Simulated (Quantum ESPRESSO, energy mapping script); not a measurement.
**Spin model of NiI2 from collinear orders**

How strongly do the moments of NiI2 couple under PBE+U (6 eV), QE, GBRV? The plan is to run several orders and fit a Heisenberg model.

Method: PBE with U = 6 eV on Ni d, ortho-atomic projectors; plane waves, U on orthogonalised atomic orbitals unless named otherwise, collinear spin, no spin–orbit coupling, in Quantum ESPRESSO 7.5.

The database entry behind the starting cell differs from later determinations by our own check (an axis about 0.9 % short against later determinations), so it need not match the best structure at ambient conditions.

## (1) Starting point

Symmetry: R-3m, No. 166, trigonal system. Conventional cell: a = 3.892 Å, b = 3.892 Å, c = 19.634 Å, α = 90.00°, β = 90.00°, γ = 120.00°. Ni has 6 I at 2.78 Å nearest. Nearest to I lie 3 Ni at 2.78 Å. Farther neighbours and most contacts between anions are not listed.

Structure file:

```cif
data_structure
_symmetry_space_group_name_H-M 'P 1'
_symmetry_Int_Tables_number 1
_cell_length_a 6.9197
_cell_length_b 6.9197
_cell_length_c 6.9197
_cell_angle_alpha 32.667
_cell_angle_beta 32.667
_cell_angle_gamma 32.667
_cell_volume 85.85
loop_
_atom_site_label
_atom_site_type_symbol
_atom_site_fract_x
_atom_site_fract_y
_atom_site_fract_z
_atom_site_occupancy
Ni1 Ni 0.00000 0.00000 0.00000 1
I2 I 0.25000 0.25000 0.25000 1
I3 I 0.75000 0.75000 0.75000 1
```

A Hubbard U penalises fractional filling of the shell. It raises the cost of virtual hops to the neighbours, so couplings that rest on such hops usually weaken. These runs use Quantum ESPRESSO.

## (2) Order 1: parallel, cell A of 6 atoms

Each cell gets its own parallel run on the same mesh, so that most of the mesh error cancels in the differences.

The potential files are GBRV's for PBE; pw.x takes the functional from them.

File pw.in:

```
&control
  calculation = 'scf'
  prefix = 'pw'
  outdir = './tmp/'
  pseudo_dir = './pseudo/'
  verbosity = 'low'
/
&system
  ibrav = 0
  nat = 6
  ntyp = 2
  ecutwfc = 45
  ecutrho = 360
  nbnd = 47
  occupations = 'smearing'
  smearing = 'fd'
  degauss = 0.00367493
  nspin = 2
  starting_magnetization(1) = 0.1111
/
&electrons
  conv_thr = 1.5e-08
  electron_maxstep = 120
  mixing_beta = 0.3
  mixing_mode = 'plain'
/
ATOMIC_SPECIES
  Ni 58.6934 Ni.upf
  I 126.9045 I.upf
CELL_PARAMETERS angstrom
  -1.94600000 3.37057087 0.00000000
  -5.83800000 -3.37057087 0.00000000
  1.94600000 1.12352362 6.54466667
ATOMIC_POSITIONS crystal
  Ni 0.50000000 0.50000000 0.00000000
  Ni 0.00000000 0.00000000 0.00000000
  I 0.50000000 0.75000000 0.75000000
  I 0.00000000 0.25000000 0.75000000
  I 0.50000000 0.25000000 0.25000000
  I 0.00000000 0.75000000 0.25000000
K_POINTS automatic
  6 4 4 0 0 0
HUBBARD {ortho-atomic}
U Ni-3d 6
```

Run with:

```sh
$ OMP_NUM_THREADS=1 mpirun -n 8 pw.x -nk 8 -in pw.in > pw.out
```

The log of the run:

```text
Program PWSCF v.7.5 starts
[...]
unit-cell volume          =    1158.7518 (a.u.)^3
     number of atoms/cell      =            6
[...]
number of electrons       =        64.00
     number of Kohn-Sham states=           47
     kinetic-energy cutoff     =      45.0000  Ry
     charge density cutoff     =     360.0000  Ry
     scf convergence threshold =      1.5E-08
[...]
Exchange-correlation= SLA  PW   PBE  PBE
[...]
Hubbard projectors: ortho-atomic
     Hubbard parameters of DFT+U (Dudarev formulation) in eV:
[...]
atomic species   magnetization
[...]
4 Sym. Ops., with inversion, found
[...]
number of k points=    40  Fermi-Dirac smearing, width (Ry)=  0.0037
[...]
Number of occupied Hubbard levels =   16.0000
     Atomic wfc used for Hubbard projectors are orthogonalized
[...]
iteration #  1     ecut=    45.00 Ry     beta= 0.30
[...]
Number of occupied Hubbard levels =    7.8339
     total energy              =    -931.77574522 Ry
     estimated scf accuracy    <      49.59566219 Ry
     total magnetization       =     6.47 Bohr mag/cell
     absolute magnetization    =     6.73 Bohr mag/cell
     iteration #  2     ecut=    45.00 Ry     beta= 0.30
[...]
total energy              =    -946.47345960 Ry
     estimated scf accuracy    <      36.92075541 Ry
     total magnetization       =     0.18 Bohr mag/cell
     absolute magnetization    =     0.44 Bohr mag/cell
     iteration #  3     ecut=    45.00 Ry     beta= 0.30
[...]
total energy              =    -947.50155584 Ry
     estimated scf accuracy    <       7.24935707 Ry
     total magnetization       =     1.05 Bohr mag/cell
     absolute magnetization    =     1.06 Bohr mag/cell
     iteration #  4     ecut=    45.00 Ry     beta= 0.30
[...]
total energy              =    -948.52856177 Ry
     estimated scf accuracy    <       1.48875315 Ry
     total magnetization       =     4.00 Bohr mag/cell
     absolute magnetization    =     4.19 Bohr mag/cell
     iteration #  5     ecut=    45.00 Ry     beta= 0.30
[...]
total energy              =    -948.93329617 Ry
     estimated scf accuracy    <       0.31116489 Ry
     total magnetization       =     4.00 Bohr mag/cell
     absolute magnetization    =     4.06 Bohr mag/cell
     iteration #  6     ecut=    45.00 Ry     beta= 0.30
[...]
total energy              =    -948.94397296 Ry
     estimated scf accuracy    <       0.05817434 Ry
     total magnetization       =     4.00 Bohr mag/cell
     absolute magnetization    =     4.10 Bohr mag/cell
     iteration #  7     ecut=    45.00 Ry     beta= 0.30
[...]
total energy              =    -948.95777894 Ry
     estimated scf accuracy    <       0.01080459 Ry
     total magnetization       =     4.00 Bohr mag/cell
     absolute magnetization    =     4.12 Bohr mag/cell
     iteration #  8     ecut=    45.00 Ry     beta= 0.30
[...]
total energy              =    -948.95784407 Ry
     estimated scf accuracy    <       0.01155618 Ry
     total magnetization       =     4.00 Bohr mag/cell
     absolute magnetization    =     4.13 Bohr mag/cell
     iteration #  9     ecut=    45.00 Ry     beta= 0.30
[...]
total energy              =    -948.95790425 Ry
     estimated scf accuracy    <       0.00408154 Ry
     total magnetization       =     4.00 Bohr mag/cell
     absolute magnetization    =     4.12 Bohr mag/cell
     iteration # 10     ecut=    45.00 Ry     beta= 0.30
[...]
total energy              =    -948.95801791 Ry
     estimated scf accuracy    <       0.00123567 Ry
     total magnetization       =     4.00 Bohr mag/cell
     absolute magnetization    =     4.12 Bohr mag/cell
[...]
total energy              =    -948.95823783 Ry
[...]
total energy              =    -948.95825069 Ry
[...]
total energy              =    -948.95825496 Ry
[...]
iteration # 14     ecut=    45.00 Ry     beta= 0.30
[...]
total energy              =    -948.95825530 Ry
     estimated scf accuracy    <       0.00000146 Ry
     total magnetization       =     4.00 Bohr mag/cell
     absolute magnetization    =     4.12 Bohr mag/cell
     iteration # 15     ecut=    45.00 Ry     beta= 0.30
[...]
total energy              =    -948.95825867 Ry
     estimated scf accuracy    <       0.00000089 Ry
     total magnetization       =     4.00 Bohr mag/cell
     absolute magnetization    =     4.12 Bohr mag/cell
     iteration # 16     ecut=    45.00 Ry     beta= 0.30
[...]
total energy              =    -948.95825907 Ry
     estimated scf accuracy    <       0.00000025 Ry
[...]
Number of occupied Hubbard levels =   16.8038
 ------ SPIN UP ------------
          k = 0.0000 0.0000 0.0000 (  5887 PWs)   bands (ev):
   -98.7000 -98.7000 -59.1271 -59.1270 -59.0413 -59.0410 -59.0409 -59.0409
    -7.0682  -6.0469  -5.9486  -5.8065  -0.4431  -0.4423  -0.4101  -0.1127
     0.1142   0.1236   0.4771   0.4928   0.4934   0.6345   1.6100   1.6774
     1.9060   4.1400   4.2874   5.8094   5.8980   5.9452   5.9760   5.9762
     6.0646   6.0649   8.4666   9.9044  10.9558  11.0000  11.5419  12.7786
    12.7789  12.7861  12.9883  14.6056  15.0551  15.0554  15.4810
          k = 0.0000 0.0000 0.1487 (  5909 PWs)   bands (ev):
   -98.7000 -98.6999 -59.1271 -59.1270 -59.0413 -59.0410 -59.0409 -59.0409
    -6.9637  -6.2054  -5.9395  -5.8217  -0.4419  -0.4411  -0.4128  -0.1657
     0.1596   0.1964   0.4865   0.4928   0.4933   0.6343   1.7263   2.0536
     2.1080   3.8557   4.4101   4.8906   5.3045   5.7396   5.8445   5.8447
     6.1913   6.1916   8.9763  10.6729  11.1243  11.4773  12.0344  12.4166
    12.9049  12.9052  13.4760  14.1977  15.2270  15.2273  15.5759
          k =-0.0000 0.0000-0.2973 (  5902 PWs)   bands (ev):
[...]
13.1084  13.1277  14.1634  14.2443  14.9110  15.2620  15.3082
          k =-0.1250-0.0722 0.0496 (  5875 PWs)   bands (ev):
[...]
13.0708  13.2068  13.2380  14.3590  14.8599  15.2920  15.5814
          k =-0.1250-0.0722 0.1982 (  5910 PWs)   bands (ev):
[...]
13.2985  13.3578  13.8763  13.9951  14.4047  14.8178  15.2765
          k =-0.1250-0.0722-0.2478 (  5911 PWs)   bands (ev):
[...]
13.2782  13.6188  13.6220  14.0542  14.3452  14.7633  15.3437
          k =-0.1250-0.0722-0.0991 (  5890 PWs)   bands (ev):
[...]
12.6521  13.1700  13.3308  13.7881  15.1032  15.3322  15.5631
          k = 0.2500 0.1443-0.0991 (  5872 PWs)   bands (ev):
[...]
13.6216  13.6216  13.9139  13.9139  15.0282  15.0282  15.7628
          k = 0.2500 0.1443 0.0496 (  5903 PWs)   bands (ev):
[...]
13.2746  13.4804  13.5693  13.9066  14.6043  14.9030  15.7964
          k = 0.2500 0.1443-0.3965 (  5910 PWs)   bands (ev):
[...]
[... cut ...]
    13.3210  13.3372  13.9224  13.9270  14.0115  14.6236  15.0588
          k =-0.2083 0.0722 0.0496 (  5888 PWs)   bands (ev):
[...]
k =-0.2083 0.0722 0.1982 (  5909 PWs)   bands (ev):
[...]
k =-0.2083 0.0722-0.2478 (  5907 PWs)   bands (ev):
[...]
k =-0.2083 0.0722-0.0991 (  5892 PWs)   bands (ev):
[...]
k = 0.1667 0.2887-0.0991 (  5890 PWs)   bands (ev):
[...]
k = 0.1667 0.2887 0.0496 (  5899 PWs)   bands (ev):
[...]
k = 0.1667 0.2887-0.3965 (  5894 PWs)   bands (ev):
[...]
k =-0.1667 0.2887 0.0000 (  5910 PWs)   bands (ev):
[...]
k =-0.1667 0.2887 0.1487 (  5902 PWs)   bands (ev):
[...]
k =-0.1667 0.2887-0.2973 (  5912 PWs)   bands (ev):
[...]
k =-0.2917 0.2165 0.0496 (  5924 PWs)   bands (ev):
[...]
k =-0.2917 0.2165 0.1982 (  5908 PWs)   bands (ev):
[...]
k =-0.2917 0.2165-0.2478 (  5919 PWs)   bands (ev):
[...]
k =-0.2917 0.2165-0.0991 (  5905 PWs)   bands (ev):
[...]
k = 0.0833 0.4330-0.0991 (  5908 PWs)   bands (ev):
[...]
k = 0.0833 0.4330 0.0496 (  5919 PWs)   bands (ev):
[...]
k = 0.0833 0.4330-0.3965 (  5920 PWs)   bands (ev):
[...]
k = 0.2500-0.4330-0.0000 (  5916 PWs)   bands (ev):
[...]
k = 0.2500-0.4330 0.1487 (  5918 PWs)   bands (ev):
[...]
k = 0.2500-0.4330-0.2973 (  5912 PWs)   bands (ev):
[...]
k = 0.1250-0.5052 0.0496 (  5908 PWs)   bands (ev):
[...]
k = 0.1250-0.5052 0.1982 (  5916 PWs)   bands (ev):
[...]
k = 0.1250-0.5052-0.2478 (  5910 PWs)   bands (ev):
[...]
12.6589  12.6589  13.6086  13.6086  16.6371  16.6371  17.5405
          k = 0.1250-0.5052-0.0991 (  5906 PWs)   bands (ev):
[...]
12.8252  12.8252  13.4209  13.4209  16.3186  16.3186  16.7986
          k = 0.5000-0.2887-0.0991 (  5896 PWs)   bands (ev):
[...]
13.3122  13.3122  14.3216  14.3216  15.0263  15.0263  16.0815
          k = 0.5000-0.2887 0.0496 (  5910 PWs)   bands (ev):
[...]
12.5726  12.5726  13.6319  13.6319  16.4181  16.4181  17.3516
          k = 0.5000-0.2887-0.3965 (  5912 PWs)   bands (ev):
   -96.6165 -96.6165 -57.0674 -57.0673 -57.0406 -57.0406 -57.0402 -57.0402
    -5.7997  -5.7997  -5.5276  -5.5276   0.7672   0.7673   1.5472   1.5472
     1.7809   1.7809   2.0311   2.0311   2.2787   2.2787   4.2797   4.2797
     4.4311   4.4311   4.8566   4.8566   4.9039   4.9040   7.9891   7.9892
     8.0997   8.0997   8.7564   8.7564  11.0465  11.0465  11.7209  11.7209
    12.9382  12.9382  13.1324  13.1324  15.6988  15.6988  19.1565
     the Fermi energy is     6.8057 ev
!    total energy              =    -948.95825942 Ry
     estimated scf accuracy    <          4.5E-09 Ry
     smearing contrib. (-TS)   =      -0.00000013 Ry
     internal energy E=F+TS    =    -948.95825930 Ry
     The total energy is F=E-TS. E is the sum of the following terms:
     one-electron contribution =    -754.16340946 Ry
     hartree contribution      =     399.77201976 Ry
     xc contribution           =    -264.79051707 Ry
     ewald contribution        =    -329.96013228 Ry
     Hubbard energy            =       0.18377975 Ry
     total magnetization       =     4.00 Bohr mag/cell
     absolute magnetization    =     4.12 Bohr mag/cell
     convergence has been achieved in  18 iterations
=------------------------------------------------------------------------------=
   JOB DONE.
=------------------------------------------------------------------------------=
```

Elapsed: 84 s, on 8 MPI ranks of Arm Neoverse V2, shared host; peak memory 1.9 GiB; 11 min of CPU time.

Spin moment in the sphere by atom:

```
atom  spin moment in the sphere (μB)
 Ni1                            1.55
 Ni2                            1.55
  I3                            0.15
  I4                            0.15
  I5                            0.15
  I6                            0.15
```

The run ends ferromagnetic.

## (3) Compensated +− start in cell A (6 atoms)

This order reverses 4 of the 6 neighbours at 3.89 Å, 4 of the 6 neighbours at 6.74 Å and 4 of the 6 neighbours at 6.92 Å, counted for an average magnetic atom.

pw.in, as its differences from that of step 2:

```diff
@@ -10,6 +10,6 @@
   nat = 6
-  ntyp = 2
+  ntyp = 3
   ecutwfc = 45
   ecutrho = 360
-  nbnd = 47
+  nbnd = 45
   occupations = 'smearing'
@@ -19,2 +19,3 @@
   starting_magnetization(1) = 0.1111
+  starting_magnetization(2) = -0.1111
 /
@@ -27,3 +28,4 @@
 ATOMIC_SPECIES
-  Ni 58.6934 Ni.upf
+  Ni1 58.6934 Ni.upf
+  Ni2 58.6934 Ni.upf
   I 126.9045 I.upf
@@ -34,4 +36,4 @@
 ATOMIC_POSITIONS crystal
-  Ni 0.50000000 0.50000000 0.00000000
-  Ni 0.00000000 0.00000000 0.00000000
+  Ni1 0.50000000 0.50000000 0.00000000
+  Ni2 0.00000000 0.00000000 0.00000000
   I 0.50000000 0.75000000 0.75000000
@@ -43,2 +45,3 @@
 HUBBARD {ortho-atomic}
-U Ni-3d 6
+U Ni1-3d 6
+U Ni2-3d 6
```

The log of the run:

```text
[banner, memory and clock lines left out]
Program PWSCF v.7.5 starts
[...]
unit-cell volume          =    1158.7518 (a.u.)^3
     number of atoms/cell      =            6
[...]
number of electrons       =        64.00
     number of Kohn-Sham states=           45
     kinetic-energy cutoff     =      45.0000  Ry
     charge density cutoff     =     360.0000  Ry
     scf convergence threshold =      1.5E-08
[...]
Exchange-correlation= SLA  PW   PBE  PBE
[...]
Hubbard projectors: ortho-atomic
     Hubbard parameters of DFT+U (Dudarev formulation) in eV:
[...]
atomic species   magnetization
[...]
4 Sym. Ops., with inversion, found
[...]
number of k points=    40  Fermi-Dirac smearing, width (Ry)=  0.0037
[...]
Number of occupied Hubbard levels =   16.0000
     Atomic wfc used for Hubbard projectors are orthogonalized
[...]
iteration #  1     ecut=    45.00 Ry     beta= 0.30
[...]
Number of occupied Hubbard levels =    7.7912
     total energy              =    -931.78764818 Ry
     estimated scf accuracy    <      49.57705199 Ry
     total magnetization       =     0.00 Bohr mag/cell
     absolute magnetization    =     6.80 Bohr mag/cell
     iteration #  2     ecut=    45.00 Ry     beta= 0.30
[...]
total energy              =    -946.46056502 Ry
     estimated scf accuracy    <      36.88591351 Ry
     total magnetization       =    -0.00 Bohr mag/cell
     absolute magnetization    =     0.41 Bohr mag/cell
     iteration #  3     ecut=    45.00 Ry     beta= 0.30
[...]
total energy              =    -947.48337799 Ry
     estimated scf accuracy    <       7.28782524 Ry
     total magnetization       =    -0.00 Bohr mag/cell
     absolute magnetization    =     0.89 Bohr mag/cell
[...]
total energy              =    -948.95719017 Ry
[...]
iteration # 18     ecut=    45.00 Ry     beta= 0.30
[...]
total energy              =    -948.95719029 Ry
     estimated scf accuracy    <       0.00000002 Ry
     total magnetization       =    -0.00 Bohr mag/cell
     absolute magnetization    =     3.75 Bohr mag/cell
     iteration # 19     ecut=    45.00 Ry     beta= 0.30
[...]
Magnetic moment per site  (integrated on atomic sphere of radius R)
     atom   1 (R=0.295)  charge= 16.8194  magn=  1.5583
     atom   2 (R=0.295)  charge= 16.8196  magn= -1.5583
[...]
k =-0.2083 0.0722 0.1982 (  5909 PWs)   bands (ev):
[...]
k =-0.2083 0.0722-0.2478 (  5907 PWs)   bands (ev):
[...]
k =-0.2083 0.0722-0.0991 (  5892 PWs)   bands (ev):
[...]
k = 0.1667 0.2887-0.0991 (  5890 PWs)   bands (ev):
[...]
k = 0.1667 0.2887 0.0496 (  5899 PWs)   bands (ev):
[...]
k = 0.1667 0.2887-0.3965 (  5894 PWs)   bands (ev):
[...]
k =-0.1667 0.2887 0.0000 (  5910 PWs)   bands (ev):
[...]
k =-0.1667 0.2887 0.1487 (  5902 PWs)   bands (ev):
[...]
k =-0.1667 0.2887-0.2973 (  5912 PWs)   bands (ev):
[...]
k =-0.2917 0.2165 0.0496 (  5924 PWs)   bands (ev):
[...]
k =-0.2917 0.2165 0.1982 (  5908 PWs)   bands (ev):
[...]
k =-0.2917 0.2165-0.2478 (  5919 PWs)   bands (ev):
[...]
k =-0.2917 0.2165-0.0991 (  5905 PWs)   bands (ev):
[...]
k = 0.0833 0.4330-0.0991 (  5908 PWs)   bands (ev):
[...]
k = 0.0833 0.4330 0.0496 (  5919 PWs)   bands (ev):
[...]
k = 0.0833 0.4330-0.3965 (  5920 PWs)   bands (ev):
[...]
k = 0.2500-0.4330-0.0000 (  5916 PWs)   bands (ev):
[...]
k = 0.2500-0.4330 0.1487 (  5918 PWs)   bands (ev):
[...]
k = 0.2500-0.4330-0.2973 (  5912 PWs)   bands (ev):
[...]
k = 0.1250-0.5052 0.0496 (  5908 PWs)   bands (ev):
[...]
k = 0.1250-0.5052 0.1982 (  5916 PWs)   bands (ev):
[...]
k = 0.1250-0.5052-0.2478 (  5910 PWs)   bands (ev):
[...]
k = 0.1250-0.5052-0.0991 (  5906 PWs)   bands (ev):
[...]
k = 0.5000-0.2887-0.0991 (  5896 PWs)   bands (ev):
[...]
k = 0.5000-0.2887 0.0496 (  5910 PWs)   bands (ev):
[...]
12.4717  12.5149  13.5278  13.5745  16.2808
          k = 0.5000-0.2887-0.3965 (  5912 PWs)   bands (ev):
[...]
4.2022   4.2159   4.3506   4.3671   4.8319   4.8492   5.9585   5.9890
     8.0034   8.0316   8.5279   8.7014  10.9887  11.0098  11.6289  11.6300
    12.8123  12.9042  13.0387  13.0800  15.5099
     the Fermi energy is     6.7595 ev
!    total energy              =    -948.95719034 Ry
     estimated scf accuracy    <          9.3E-09 Ry
     smearing contrib. (-TS)   =      -0.00000004 Ry
     internal energy E=F+TS    =    -948.95719030 Ry
     The total energy is F=E-TS. E is the sum of the following terms:
     one-electron contribution =    -754.12088847 Ry
     hartree contribution      =     399.72750180 Ry
     xc contribution           =    -264.78641932 Ry
     ewald contribution        =    -329.96013228 Ry
     Hubbard energy            =       0.18274797 Ry
     total magnetization       =     0.00 Bohr mag/cell
     absolute magnetization    =     3.75 Bohr mag/cell
     convergence has been achieved in  19 iterations
```

Run time: 83 s. Hardware: 8 MPI ranks; peak memory 2 GiB; 11 min of CPU time.

Spin moment in the sphere by atom:

```
atom  spin moment in the sphere (μB)
 Ni1                            1.56
 Ni2                           -1.56
  I3                           -0.05
  I4                            0.05
  I5                           -0.05
  I6                            0.05
```

The run ends antiferromagnetic, 7.27 meV a magnetic atom above the parallel order of its cell.

## (4) Parallel start in cell B (9 atoms)

The parallel order again, as the reference for this cell.

File pw.in:

```
&control
  calculation = 'scf'
  prefix = 'pw'
  outdir = './tmp/'
  pseudo_dir = './pseudo/'
  verbosity = 'low'
/
&system
  ibrav = 0
  nat = 9
  ntyp = 2
  ecutwfc = 45
  ecutrho = 360
  nbnd = 68
  occupations = 'smearing'
  smearing = 'fd'
  degauss = 0.00367493
  nspin = 2
  starting_magnetization(1) = 0.1111
/
&electrons
  conv_thr = 2.2e-08
  electron_maxstep = 120
  mixing_beta = 0.3
  mixing_mode = 'plain'
/
ATOMIC_SPECIES
  Ni 58.6934 Ni.upf
  I 126.9045 I.upf
CELL_PARAMETERS angstrom
  -5.83800000 -3.37057087 0.00000000
  -5.83800000 3.37057087 0.00000000
  -1.94600000 -1.12352362 -6.54466667
ATOMIC_POSITIONS crystal
  Ni 0.66666667 0.66666667 0.00000000
  Ni 0.33333333 0.33333333 0.00000000
  Ni 0.00000000 0.00000000 0.00000000
  I 0.91666667 0.66666667 0.25000000
  I 0.58333333 0.33333333 0.25000000
  I 0.25000000 0.00000000 0.25000000
  I 0.41666667 0.66666667 0.75000000
  I 0.08333333 0.33333333 0.75000000
  I 0.75000000 0.00000000 0.75000000
K_POINTS automatic
  4 4 4 0 0 0
HUBBARD {ortho-atomic}
U Ni-3d 6
```

The log of the run:

```text
[banner, memory and clock lines left out]
Program PWSCF v.7.5 starts
[...]
unit-cell volume          =    1738.1277 (a.u.)^3
     number of atoms/cell      =            9
[...]
number of electrons       =        96.00
     number of Kohn-Sham states=           68
     kinetic-energy cutoff     =      45.0000  Ry
     charge density cutoff     =     360.0000  Ry
[...]
The total energy is F=E-TS. E is the sum of the following terms:
     one-electron contribution =   -1131.24661511 Ry
     hartree contribution      =     599.65871296 Ry
     xc contribution           =    -397.18519838 Ry
     ewald contribution        =    -494.94019843 Ry
     Hubbard energy            =       0.27571512 Ry
     total magnetization       =     6.00 Bohr mag/cell
     absolute magnetization    =     6.18 Bohr mag/cell
     convergence has been achieved in  19 iterations
[key lines of the parts left out:]
!    total energy              =   -1423.43758400 Ry
the Fermi energy is     6.7886 ev
```

Run time: 2.5 min. Hardware: 8 MPI ranks; peak memory 2.9 GiB.

The run ends ferromagnetic. For each magnetic atom its energy differs from the parallel run of the first cell by -0.88 meV, an error that one common reference would have brought in.

(Part 1 of 2 ends here.)

[Logs and program files are shortened in this print: banners, set-up blocks, solver, clock and traceback lines can be left out without a mark of their own.]

[Logs are printed without paths, hosts, clocks, repeated set-up lines and the standing remarks that a program may print on its own settings, such as how far it seeks lower states.]

[Hosts, paths, dates, database ids (printed as entryN), source tags and the programs' standing remarks are cut or masked in the printed files.]

[Where a cell is said to come from a database of computed structures, the database is the Materials Project.]
